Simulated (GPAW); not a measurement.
NaHF2 (R-3m), treated twice.

It takes space group R-3m (No. 166, trigonal). The conventional cell has a = 3.474 Å, b = 3.474 Å, c = 13.750 Å, α = 90.00°, β = 90.00°, γ = 120.00°. Nearest to Na lie 6 F at 2.32 Å. Nearest to H lie 2 F at 1.13 Å. Nearest to F lie 1 H at 1.13 Å and 3 Na at 2.32 Å. Farther neighbours and most contacts between anions are not listed.

```
Na H F
1.0
     1.73700    1.00286    4.58333
    -1.73700    1.00286    4.58333
     0.00000   -2.00571    4.58333
Na H F
1 1 2
Direct
  0.00000 0.00000 0.00000
  0.50000 0.50000 0.50000
  0.41760 0.41760 0.41760
  0.58240 0.58240 0.58240
```

The cell and positions come from the Crystallography Open Database and are kept as given unless a step says otherwise.

The first (GPAW, G0W0 on LDA, PAW, 4×4×4 mesh, 142 bands, screening to 120 eV, Godby-Needs plasmon pole) moved the gap on the mesh from 6.60 eV to 11.19 eV.

Question: What gap does the second give (GPAW, one-shot HSE06 on LDA, PAW, 4×4×4 mesh, static)?

9.39 eV, that is −1.80 eV from the first. A hybrid holds a fixed share of exchange, and no screening is computed.

Measured cost of this study's runs, whether or not they are used above (GPAW, NaHF2, 4 atoms, cutoff 600 eV), all on 4 MPI ranks of Arm Neoverse V1, shared host:

| run | level | k-mesh | bands | screening cutoff | frequencies | wall time |
| --- | --- | --- | --- | --- | --- | --- |
| SCF | LDA | 8×8×8 | – | – | – | 20 s |
| states at fixed density | LDA | 4×4×4 | 317 | – | – | 30 s |
| G0W0 | LDA | 4×4×4 | 142 | 120 eV | plasmon pole | 1.8 min |
| hybrid levels | HSE06 on LDA | 4×4×4 | – | – | – | 4.1 s |

Each time is that of one step. Some steps read the files of earlier runs, which need not all be listed here.

[Paths, hosts, dates, memory and timing lines, banners, echoed tables and standing remarks are left out of the program output.]

[Logs are printed without paths, hosts, clocks, repeated set-up lines and the standing remarks that a program may print on its own settings, such as how far it seeks lower states.]

[Runs of the session that timed out or met a known fault of the program may be left out.]

[Hosts, paths, dates, database ids (printed as entryN), source tags and the programs' standing remarks are cut or masked in the printed files.]
